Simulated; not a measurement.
**Magnetic state of ZnFe3C from several starts**

A self-consistent run ends on one state, which hangs on the start. Several orders of ZnFe3C are therefore started and their energies compared.

Program: an electronic-structure code. Level of theory: PBEsol; plane-wave spin-polarised DFT, collinear, default PAW files, self-consistent single point. Results are calculated unless marked as measured.

## Step 1: The structure

It takes space group Pm-3m (No. 221, cubic). Conventional cell: a = 3.773 Å, b = 3.773 Å, c = 3.773 Å, α = 90.00°, β = 90.00°, γ = 90.00°. Nearest to Zn lie 12 Fe at 2.67 Å. Nearest to Fe lie 2 C at 1.89 Å and 4 Zn at 2.67 Å and 8 Fe at 2.67 Å. Nearest to C lie 6 Fe at 1.89 Å. Farther neighbours are not listed.

## Step 2: Start 1: ferro +++

A self-consistent run from these starting moments shows which magnetic state they lead to.

All moments start parallel, the simplest order.

File input.yaml:

```yaml
crystal:
  lattice:
    - [3.77289, 0.0, 0.0]
    - [0.0, 3.77289, 0.0]
    - [0.0, 0.0, 3.77289]
  atoms:
    - { symbol: Zn, position: [0.0, 0.0, 0.0] }
    - { symbol: Fe, position: [0.5, 0.0, 0.5], spin: 2.8 }
    - { symbol: Fe, position: [0.0, 0.5, 0.5], spin: 2.8 }
    - { symbol: Fe, position: [0.5, 0.5, 0.0], spin: 2.8 }
    - { symbol: C, position: [0.5, 0.5, 0.5] }
magnetization:
  spin_polarized: true
kpoints:
  mp_grid: { grid: [10, 10, 10] }
hamiltonian:
  xc: pbesol
scf:
  occupations: { method: fermi_dirac, width: 0.1 }
  lower_state_search: "off"
checkpoint:
  write: ground.run
  compress: false
  write_wavefunctions: false
  write_every: 100000
output:
  write_density: true
  write_potential: true
  elf: true
  volumetric_format: npy
```

Command:

```console
$ dft run input.yaml --threads 4 --pin off --max-ram 8192MiB --backend cpu --events-out ev --progress --plain --runs-dir out
```

Numbers of over 12 decimals in the logs are rounded to 6 here.

What it wrote:

```text
Engine: dft, aarch64-unknown-linux-gnu
Pseudopotentials: kind: paw
Pseudopotential: Zn, paw, valence charge 12, recommended cutoff 420 eV (normal), Zn.paw
Pseudopotential: Fe, paw, valence charge 16, recommended cutoff 420 eV (normal), Fe.paw
Pseudopotential: C, paw, valence charge 4, recommended cutoff 420 eV (normal), C.paw
Functional definition: PBEsol
  exchange = pbesol_x
  correlation = pbesol_c
Crystal: 5 atoms, lattice volume = 53.706 Å³
Basis set: ecut = 420 eV, 1021 PW (Γ)
Bands: 44, of which v1, the nominal top of the filled ones, is band 32 counted from 1 (31 counted from 0)
Symmetry: 48 space group operations
Space group: Pm-3m (ITA 221), of the structure as read, at distance tolerance 3.8e-5 Å
Magnetic group: BNS 221.92 (UNI 1594), of the structure as read, at distance tolerance 3.8e-5 Å
k-points: 56 of 1000
Non-local potential: Zn, projectors of the file, l = 0: 2, l = 1: 2, l = 2: 3, l = 3: 1
Non-local potential: Fe, projectors of the file, l = 0: 3, l = 1: 2, l = 2: 3, l = 3: 1
Non-local potential: C, projectors of the file, l = 0: 2, l = 1: 2, l = 2: 1
PAW form: soft (Blöchl's): semilocal exchange-correlation on the pseudo side does not see the compensation charge
PAW frozen core: Zn, regenerated for the run's functional, and the local potential with it (the file was generated under x = pbe(κ = 0.804, μ = 0.219515), c = pbe(β = 0.066725))
PAW frozen core: Fe, regenerated for the run's functional, and the local potential with it (the file was generated under x = pbe(κ = 0.804, μ = 0.219515), c = pbe(β = 0.066725))
PAW frozen core: C, regenerated for the run's functional, and the local potential with it (the file was generated under x = pbe(κ = 0.804, μ = 0.219515), c = pbe(β = 0.066725))
PAW one-centre angular grid: Zn, 590 points (default); XC on 64 Gauss nodes
PAW one-centre angular grid: Fe, 590 points (default); XC on 64 Gauss nodes
PAW one-centre angular grid: C, 110 points (default); XC on 64 Gauss nodes
Initial density: superposition of atomic densities (chi_scale 0.1, normalization cell, long waves kept (reshape's long-wave potential 0.00 eV rms))
Starting moments: Σ|m| = 8.4 μB on 3 of 5 sites
Initial wavefunctions: pseudopotential atomic-orbital guess
Functional: x = pbesol(κ = 0.804, μ = 0.123457), c = pbesol(β = 0.046)
SCF iter   1: F=—  HF=-16875.424969 eV  |F-HF|=—  |Δ(HF+E_count)|=         —  Δρ=6.15e-2 (↑5.48e-2 ↓6.15e-2)  dr2=7.36e0  dr2_m=7.34e-1  M=6.528 μB ∫|m|=6.856 μB  β_m=0.30  ethr=3.10e-3  ⟨swp⟩=6.3  Hψ=16972  notcnv=0
preconditioner: auto → Kerker (q_TF=auto, 2.809 Å⁻¹)  [metal: Δε(μ)=0.006 eV  Ē_g=9.133 eV  σ=0.100 eV  W_gap=0.02  n_scr=18 (ndim 8)  ℏωp=32.0 eV  f_vac=0.000  D(μ)=5.03/eV (n_scr^D=80)]
spin=Collinear: Kerker preconditioning applied to the charge; magnetization (m = ρ↑ − ρ↓) channel mixes plain (no charge-response kernel on spin).
SCF iter   2: F=—  HF=-16874.690611 eV  |F-HF|=—  |Δ(HF+E_count)|=   7.34e-1  Δρ=4.58e-2 (↑4.58e-2 ↓3.98e-2)  dr2=2.73e0  dr2_m=6.22e-1  M=6.173 μB ∫|m|=6.623 μB  β_m=0.30  ethr=3.10e-3  ⟨swp⟩=2.2  Hψ=8798  notcnv=0  defer=270
SCF iter   3: F=—  HF=-16874.222695 eV  |F-HF|=—  |Δ(HF+E_count)|=   4.68e-1  Δρ=3.70e-2 (↑3.64e-2 ↓3.70e-2)  dr2=6.16e-1  dr2_m=6.04e-1  M=5.762 μB ∫|m|=6.342 μB  β_m=0.30  ethr=3.10e-3  ⟨swp⟩=2.0  Hψ=6593  notcnv=0  defer=277
SCF iter   4: F=—  HF=-16874.168513 eV  |F-HF|=—  |Δ(HF+E_count)|=   5.42e-2  Δρ=3.45e-2 (↑3.45e-2 ↓3.37e-2)  dr2=1.69e-1  dr2_m=5.37e-1  M=5.447 μB ∫|m|=6.114 μB  β_m=0.30  ethr=9.63e-4  ⟨swp⟩=2.2  Hψ=6223  notcnv=0  defer=277
SCF iter   5: F=—  HF=-16874.196701 eV  |F-HF|=—  |Δ(HF+E_count)|=   2.82e-2  Δρ=3.08e-2 (↑3.08e-2 ↓2.76e-2)  dr2=1.31e-2  dr2_m=4.15e-1  M=5.234 μB ∫|m|=5.954 μB  β_m=0.30  ethr=2.64e-4  ⟨swp⟩=2.1  Hψ=8998  notcnv=0  defer=289
SCF iter   6: F=—  HF=-16874.247321 eV  |F-HF|=—  |Δ(HF+E_count)|=   5.06e-2  Δρ=2.62e-2 (↑2.62e-2 ↓2.61e-2)  dr2=3.97e-3  dr2_m=3.34e-1  M=5.043 μB ∫|m|=5.796 μB  β_m=0.30  ethr=2.05e-5  ⟨swp⟩=2.3  Hψ=8063  notcnv=0  defer=289
SCF iter   7: F=—  HF=-16874.285242 eV  |F-HF|=—  |Δ(HF+E_count)|=   3.79e-2  Δρ=2.40e-2 (↑2.40e-2 ↓2.36e-2)  dr2=2.80e-3  dr2_m=2.77e-1  M=4.871 μB ∫|m|=5.645 μB  β_m=0.30  ethr=6.21e-6  ⟨swp⟩=2.5  Hψ=7304  notcnv=0  defer=289
SCF iter   8: F=—  HF=-16874.313590 eV  |F-HF|=—  |Δ(HF+E_count)|=   2.83e-2  Δρ=2.14e-2 (↑2.14e-2 ↓2.10e-2)  dr2=1.04e-3  dr2_m=2.21e-1  M=4.732 μB ∫|m|=5.517 μB  β_m=0.30  ethr=4.37e-6  ⟨swp⟩=2.1  Hψ=6949  notcnv=0  defer=289
SCF iter   9: F=—  HF=-16874.335730 eV  |F-HF|=—  |Δ(HF+E_count)|=   2.21e-2  Δρ=1.92e-2 (↑1.90e-2 ↓1.92e-2)  dr2=3.58e-4  dr2_m=1.79e-1  M=4.606 μB ∫|m|=5.397 μB  β_m=0.30  ethr=1.63e-6  ⟨swp⟩=2.0  Hψ=7214  notcnv=0  defer=289
SCF iter  10: F=—  HF=-16874.352895 eV  |F-HF|=—  |Δ(HF+E_count)|=   1.72e-2  Δρ=1.69e-2 (↑1.68e-2 ↓1.69e-2)  dr2=5.45e-4  dr2_m=1.39e-1  M=4.507 μB ∫|m|=5.298 μB  β_m=0.30  ethr=5.59e-7  ⟨swp⟩=2.1  Hψ=8113  notcnv=0  defer=289
[...]
SCF iter  12: F=—  HF=-16874.374954 eV  |F-HF|=—  |Δ(HF+E_count)|=   9.33e-3  Δρ=1.26e-2 (↑1.25e-2 ↓1.26e-2)  dr2=1.28e-4  dr2_m=7.72e-2  M=4.370 μB ∫|m|=5.148 μB  β_m=0.30  ethr=5.37e-7  ⟨swp⟩=2.0  Hψ=7525  notcnv=0  defer=289
Mixer restart at iter 12: flushing history
spin-set hold released at iteration 12 (site moments contracting): the magnetisation degrees of freedom join the quasi-Newton model from the next iteration; the mixer history was flushed
SCF iter  13: F=—  HF=-16874.381781 eV  |F-HF|=—  |Δ(HF+E_count)|=   6.83e-3  Δρ=1.07e-2 (↑1.07e-2 ↓1.07e-2)  dr2=1.36e-4  dr2_m=5.63e-2  M=4.322 μB ∫|m|=5.090 μB  β_m=0.37  ethr=2.00e-7  ⟨swp⟩=2.0  Hψ=8223  notcnv=0  defer=289
SCF iter  14: F=—  HF=-16874.396044 eV  |F-HF|=—  |Δ(HF+E_count)|=   1.43e-2  Δρ=4.20e-3 (↑4.03e-3 ↓4.20e-3)  dr2=8.32e-5  dr2_m=8.28e-3  M=4.187 μB ∫|m|=4.910 μB  β_m=0.66  ethr=2.00e-7  ⟨swp⟩=2.6  Hψ=9412  notcnv=0  defer=288
SCF iter  15: F=—  HF=-16874.398437 eV  |F-HF|=—  |Δ(HF+E_count)|=   2.39e-3  Δρ=4.43e-4 (↑4.42e-4 ↓4.43e-4)  dr2=1.29e-4  dr2_m=5.19e-5  M=4.115 μB ∫|m|=4.798 μB  β_m=0.71  ethr=1.30e-7  ⟨swp⟩=2.7  Hψ=9314  notcnv=0  defer=288
SCF iter  16: F=—  HF=-16874.398473 eV  |F-HF|=—  |Δ(HF+E_count)|=   3.59e-5  Δρ=2.64e-4 (↑2.54e-4 ↓2.64e-4)  dr2=6.56e-5  dr2_m=1.35e-5  M=4.118 μB ∫|m|=4.798 μB  β_m=0.68  ethr=1.30e-7  ⟨swp⟩=2.0  Hψ=8010  notcnv=0  defer=288
SCF iter  17: F=—  HF=-16874.398476 eV  |F-HF|=—  |Δ(HF+E_count)|=   3.08e-6  Δρ=1.65e-4 (↑4.32e-5 ↓1.65e-4)  dr2=9.26e-6  dr2_m=4.52e-6  M=4.119 μB ∫|m|=4.798 μB  β_m=0.83  ethr=1.03e-7  ⟨swp⟩=2.1  Hψ=6040  notcnv=0  defer=288
SCF iter  18: F=—  HF=-16874.398478 eV  |F-HF|=—  |Δ(HF+E_count)|=   1.94e-6  Δρ=4.65e-5 (↑2.07e-5 ↓4.65e-5)  dr2=1.38e-6  dr2_m=2.81e-7  M=4.118 μB ∫|m|=4.795 μB  β_m=0.69  ethr=1.45e-8  ⟨swp⟩=1.5  Hψ=5861  notcnv=0  defer=288
SCF iter  19: F=—  HF=-16874.398477 eV  |F-HF|=—  |Δ(HF+E_count)|=   2.43e-7  Δρ=1.02e-5 (↑6.48e-6 ↓1.02e-5)  dr2=1.05e-7  dr2_m=4.87e-9  M=4.118 μB ∫|m|=4.794 μB  β_m=0.69  ethr=2.16e-9  ⟨swp⟩=2.0  Hψ=6279  notcnv=0  defer=288
SCF iter  20: F=-16874.398477 eV  HF=-16874.398477 eV  |F-HF|=2.35e-9  |Δ(HF+E_count)|=   2.03e-8  Δρ=1.89e-6 (↑1.53e-6 ↓1.89e-6)  dr2=4.89e-9  dr2_m=4.28e-10  M=4.118 μB ∫|m|=4.794 μB  ethr=1.56e-10  ⟨swp⟩=9.0  Hψ=14837  notcnv=0
SCF 1 converged in 20 iterations: F = -16874.398477 eV  dr2 = 4.89e-9
  greatest PAW one-centre occupation: 1.001 electrons in one spin orbital (limit 2), on the Fe atom at site 2 (counted from 0), in its partial waves of l = 1
SCF converged after 20 iterations
Magnetization: 4.1180 μB (34.0590 up, 29.9410 down)
Absolute magnetization: 4.7926 μB (∫|ρ↑−ρ↓|, with the PAW one-centre terms)
Spin contamination: 0.0749 ħ² per cell (⟨S²⟩ above its minimum at these occupations)
Per-site moments (μB) at R_I (Å): [(-0.059404, 1.100482), (1.342306, 0.7781585625), (1.342306, 0.7781585625), (1.342306, 0.7781585625), (-0.120580, 0.7781585625)]
Free energy (F): -16874.398477 eV
Harris-Foulkes:  -16874.398477 eV  (|F-HF|=2.35e-9)
Internal energy: -16874.269814 eV  (E = F + TS)
E sigma→0 (E₀):  -16874.334146 eV
Entropy (-TS):   -0.128663 eV (-25.733 meV/atom)
Fermi energy:    16.115840 eV
--- Per-component energies (eV) ---
  E_band       = -612.395418
  E_kinetic    = 1279.215894
  E_local      = -8262.152615  (includes V_loc(G=0)·N_el)
  E_nonlocal   = 1293.555253
  E_hartree    = 3465.208610
  E_xc         = -537.724377
  E_vxc        = -570.081228  (∫ρ·V_xc dr)
  E_paw        = -5883.874695  (= ΣΔE_a)
  E_vpaw       = -1283.352203  (= ΣTr[D̂ρ^β])
  E_aug_tail   = 0.002443  (compensation charges beyond the density's cutoff)
  E_ewald      = -8229.856388
  E_core_change = 1.356060  (= ΣΔE_core)
  E_smearing   = -0.128663  (= −TS)
  E_closure    = 0.000000  (closes the sum)
  Σ components = -16874.398477   (vs F -16874.398477, Δ=0.00e0)
--- Band table (eV; the first three rows and the last of 112) ---
  k-point 0 ↑: bands = [... 28 lower, 14.6925, 14.6925, 14.9474, 14.9474, 15.8734, 15.8933, 15.8933, 15.8933, ... 8 higher]
  k-point 1 ↑: bands = [... 28 lower, 14.6991, 14.6991, 14.9468, 15.0500, 15.8284, 15.8934, 15.9751, 15.9751, ... 8 higher]
  k-point 2 ↑: bands = [... 28 lower, 14.6975, 14.6975, 14.9442, 14.9984, 15.6977, 15.8937, 16.2128, 16.2128, ... 8 higher]
  k-point 55 ↓: bands = [... 28 lower, 15.2806, 15.2806, 15.2806, 16.8829, 16.8829, 17.2712, 17.2712, 17.2712, ... 8 higher]
```

Elapsed: 8.2 s, on 4 threads of Arm Neoverse V1, shared host; peak memory 0.5 GiB.

Reading the cycles: dr2 is the Hartree energy of the density residual (eV), the measure of convergence; HF is the Harris–Foulkes estimate of the energy, which meets the free energy F at convergence.

Site moment by atom:

| atom | site moment (μB) |
| --- | --- |
| Zn1 | -0.06 |
| Fe2 | 1.34 |
| Fe3 | 1.34 |
| Fe4 | 1.34 |
| C5 | -0.12 |

The run ends ferromagnetic, with moments up to 1.34 μB.

Spin density in the ac plane at fractional y = 0.500, with atoms of Fe and C within 0.2 Å of it.

Ten even steps from '_' (-0.1 e/Å³) to '@' (3.1 e/Å³), each cell a mean:
```
__________::==**==..________
____________......__________
____________________________
____________________________
....______________________..
**--..__________________..==
@@==..__________________..**
##--..__________________..==
::..______________________::
____________________________
____________________________
____________......__________
__________..--==--..________
__________::##@@**..________
```
Columns run along a (3.8 Å), rows up along c (3.8 Å). Atoms in or near the plane, at fractional coordinates: Fe at (0.00, 0.50), Fe at (0.50, 0.00), C at (0.50, 0.50).

Valence density in the ac plane at fractional y = 0.500, with atoms of Fe and C within 0.2 Å of it. It is the smooth field of the valence electrons, not physical close to the nuclei.

Ten steps, logarithmic in the rise over the least value, from '0' (0 e/Å³) to '9' (29 e/Å³), each cell a mean:
```
00013689852000
00002467631000
00001234321000
32111122211112
65311233321235
87522333332368
98632344332479
98522334332368
76312233321246
32111222211123
11001123211001
00001356531000
00012688752000
00013799863000
```
Columns run along a (3.8 Å), rows up along c (3.8 Å). Atoms in or near the plane, at fractional coordinates: Fe at (0.00, 0.50), Fe at (0.50, 0.00), C at (0.50, 0.50).

ELF in the ac plane at fractional y = 0.500, with atoms of Fe and C within 0.2 Å of it. It is the smooth field of the valence electrons, not physical close to the nuclei.

Values, 14 rows by 14 columns, each cell a mean:
```
0.27 0.27 0.25 0.18 0.25 0.47 0.70 0.77 0.64 0.40 0.22 0.20 0.26 0.27
0.25 0.27 0.28 0.22 0.18 0.30 0.46 0.52 0.42 0.25 0.18 0.24 0.29 0.26
0.19 0.21 0.26 0.28 0.21 0.19 0.25 0.28 0.23 0.19 0.22 0.28 0.24 0.20
0.25 0.21 0.18 0.27 0.38 0.43 0.46 0.47 0.46 0.43 0.36 0.22 0.18 0.22
0.47 0.37 0.22 0.23 0.49 0.68 0.70 0.69 0.70 0.65 0.43 0.19 0.25 0.40
0.72 0.60 0.36 0.25 0.54 0.70 0.50 0.38 0.58 0.70 0.46 0.23 0.42 0.64
0.85 0.72 0.46 0.28 0.56 0.66 0.26 0.08 0.38 0.69 0.47 0.28 0.52 0.77
0.78 0.65 0.40 0.26 0.55 0.69 0.40 0.26 0.50 0.70 0.46 0.25 0.46 0.70
0.54 0.43 0.25 0.23 0.51 0.70 0.69 0.66 0.70 0.68 0.43 0.19 0.30 0.47
0.29 0.23 0.18 0.25 0.41 0.51 0.55 0.56 0.54 0.49 0.38 0.21 0.18 0.25
0.18 0.19 0.23 0.28 0.25 0.23 0.26 0.28 0.25 0.23 0.27 0.28 0.22 0.18
0.24 0.26 0.29 0.23 0.18 0.25 0.40 0.46 0.36 0.22 0.18 0.26 0.28 0.25
0.27 0.28 0.26 0.19 0.23 0.43 0.65 0.72 0.60 0.37 0.21 0.21 0.27 0.27
0.27 0.27 0.24 0.18 0.29 0.54 0.78 0.85 0.72 0.47 0.25 0.19 0.25 0.27
```
Columns run along a (3.8 Å), rows up along c (3.8 Å). Atoms in or near the plane, at fractional coordinates: Fe at (0.00, 0.50), Fe at (0.50, 0.00), C at (0.50, 0.50).

## Step 3: Start 2: ferri ++−

Now an order with opposed moments, at the same cutoff and smearing.

input.yaml, the sections that differ from step 2:

```yaml
crystal:
  lattice:
    - [3.77289, 0.0, 0.0]
    - [0.0, 3.77289, 0.0]
    - [0.0, 0.0, 3.77289]
  atoms:
    - { symbol: Zn, position: [0.0, 0.0, 0.0] }
    - { symbol: Fe, position: [0.5, 0.0, 0.5], spin: 2.8 }
    - { symbol: Fe, position: [0.0, 0.5, 0.5], spin: 2.8 }
    - { symbol: Fe, position: [0.5, 0.5, 0.0], spin: -2.8 }
    - { symbol: C, position: [0.5, 0.5, 0.5] }
# magnetization, kpoints, hamiltonian, scf, checkpoint: as in step 2
# output: removed
```

What it wrote:

```text
[...]
Crystal: 5 atoms, lattice volume = 53.706 Å³
Basis set: ecut = 420 eV, 1021 PW (Γ)
Bands: 44, of which v1, the nominal top of the filled ones, is band 32 counted from 1 (31 counted from 0)
Symmetry: 16 space group operations
[...]
k-points: 126 of 1000
[...]
Starting moments: Σ|m| = 8.4 μB on 3 of 5 sites
[...]
SCF iter   1: F=—  HF=-16875.295212 eV  |F-HF|=—  |Δ(HF+E_count)|=         —  Δρ=6.18e-2 (↑5.73e-2 ↓6.18e-2)  dr2=7.44e0  dr2_m=8.18e-1  M=2.382 μB ∫|m|=6.799 μB  β_m=0.30  ethr=3.10e-3  ⟨swp⟩=5.7  Hψ=37865  notcnv=0  defer=153
[...]
SCF iter  15: F=—  HF=-16874.067495 eV  |F-HF|=—  |Δ(HF+E_count)|=   1.04e-2  Δρ=2.14e-2 (↑2.14e-2 ↓8.21e-3)  dr2=1.43e-1  dr2_m=9.98e-2  M=2.486 μB ∫|m|=4.955 μB  β_m=0.30  ethr=2.76e-6  ⟨swp⟩=1.9  Hψ=12434  notcnv=0  defer=680
[...]
spin-set hold released at iteration 15 (site moments' squared step at or under half its running peak, from the soft ceiling on): the magnetisation degrees of freedom join the quasi-Newton model from the next iteration; the mixer history was flushed
SCF iter  16: F=—  HF=-16874.097254 eV  |F-HF|=—  |Δ(HF+E_count)|=   2.98e-2  Δρ=2.95e-2 (↑8.23e-3 ↓2.95e-2)  dr2=7.65e-1  dr2_m=5.79e-2  M=2.337 μB ∫|m|=4.867 μB  β_m=0.18  ethr=2.76e-6  ⟨swp⟩=2.8  Hψ=22291  notcnv=0  defer=679  recentre
[...]
SCF iter  37: F=-16874.398477 eV  HF=-16874.398477 eV  |F-HF|=9.36e-9  |Δ(HF+E_count)|=   2.63e-8  Δρ=6.35e-6 (↑3.43e-6 ↓6.35e-6)  dr2=2.25e-8  dr2_m=3.82e-9  M=4.118 μB ∫|m|=4.794 μB  ethr=1.42e-10  ⟨swp⟩=1.2  Hψ=26989  notcnv=0
SCF 1 converged in 37 iterations: F = -16874.398477 eV  dr2 = 2.25e-8
[...]
SCF converged after 37 iterations
Magnetization: 4.1180 μB (34.0590 up, 29.9410 down)
Absolute magnetization: 4.7926 μB (∫|ρ↑−ρ↓|, with the PAW one-centre terms)
[...]
Per-site moments (μB) at R_I (Å): [(-0.059403, 1.100482), (1.342280, 0.7781585625), (1.342280, 0.7781585625), (1.342371, 0.7781585625), (-0.120588, 0.7781585625)]
Free energy (F): -16874.398477 eV
[...]
Internal energy: -16874.269813 eV  (E = F + TS)
E sigma→0 (E₀):  -16874.334145 eV
Entropy (-TS):   -0.128664 eV (-25.733 meV/atom)
Fermi energy:    16.115829 eV
[...]
```

Wall time 28 s (4 threads); peak memory 0.68 GiB; 1.8 min of CPU time.

Site moment by atom:

```csv
atom,site moment (μB)
Zn1,-0.06
Fe2,1.34
Fe3,1.34
Fe4,1.34
C5,-0.12
```

The run ends ferromagnetic, with moments up to 1.34 μB; some typed moments turned over.

(Part 1 of 2 ends here.)

[Logs and program files are shortened in this print: banners, set-up blocks, solver, clock and traceback lines can be left out without a mark of their own.]

[Logs are printed without paths, hosts, clocks, repeated set-up lines and the standing remarks that a program may print on its own settings, such as how far it seeks lower states.]

[Hosts, paths, dates, database ids (printed as entryN), source tags and the programs' standing remarks are cut or masked in the printed files.]

[Where a cell is said to come from a database of computed structures, the database is the Materials Project.]
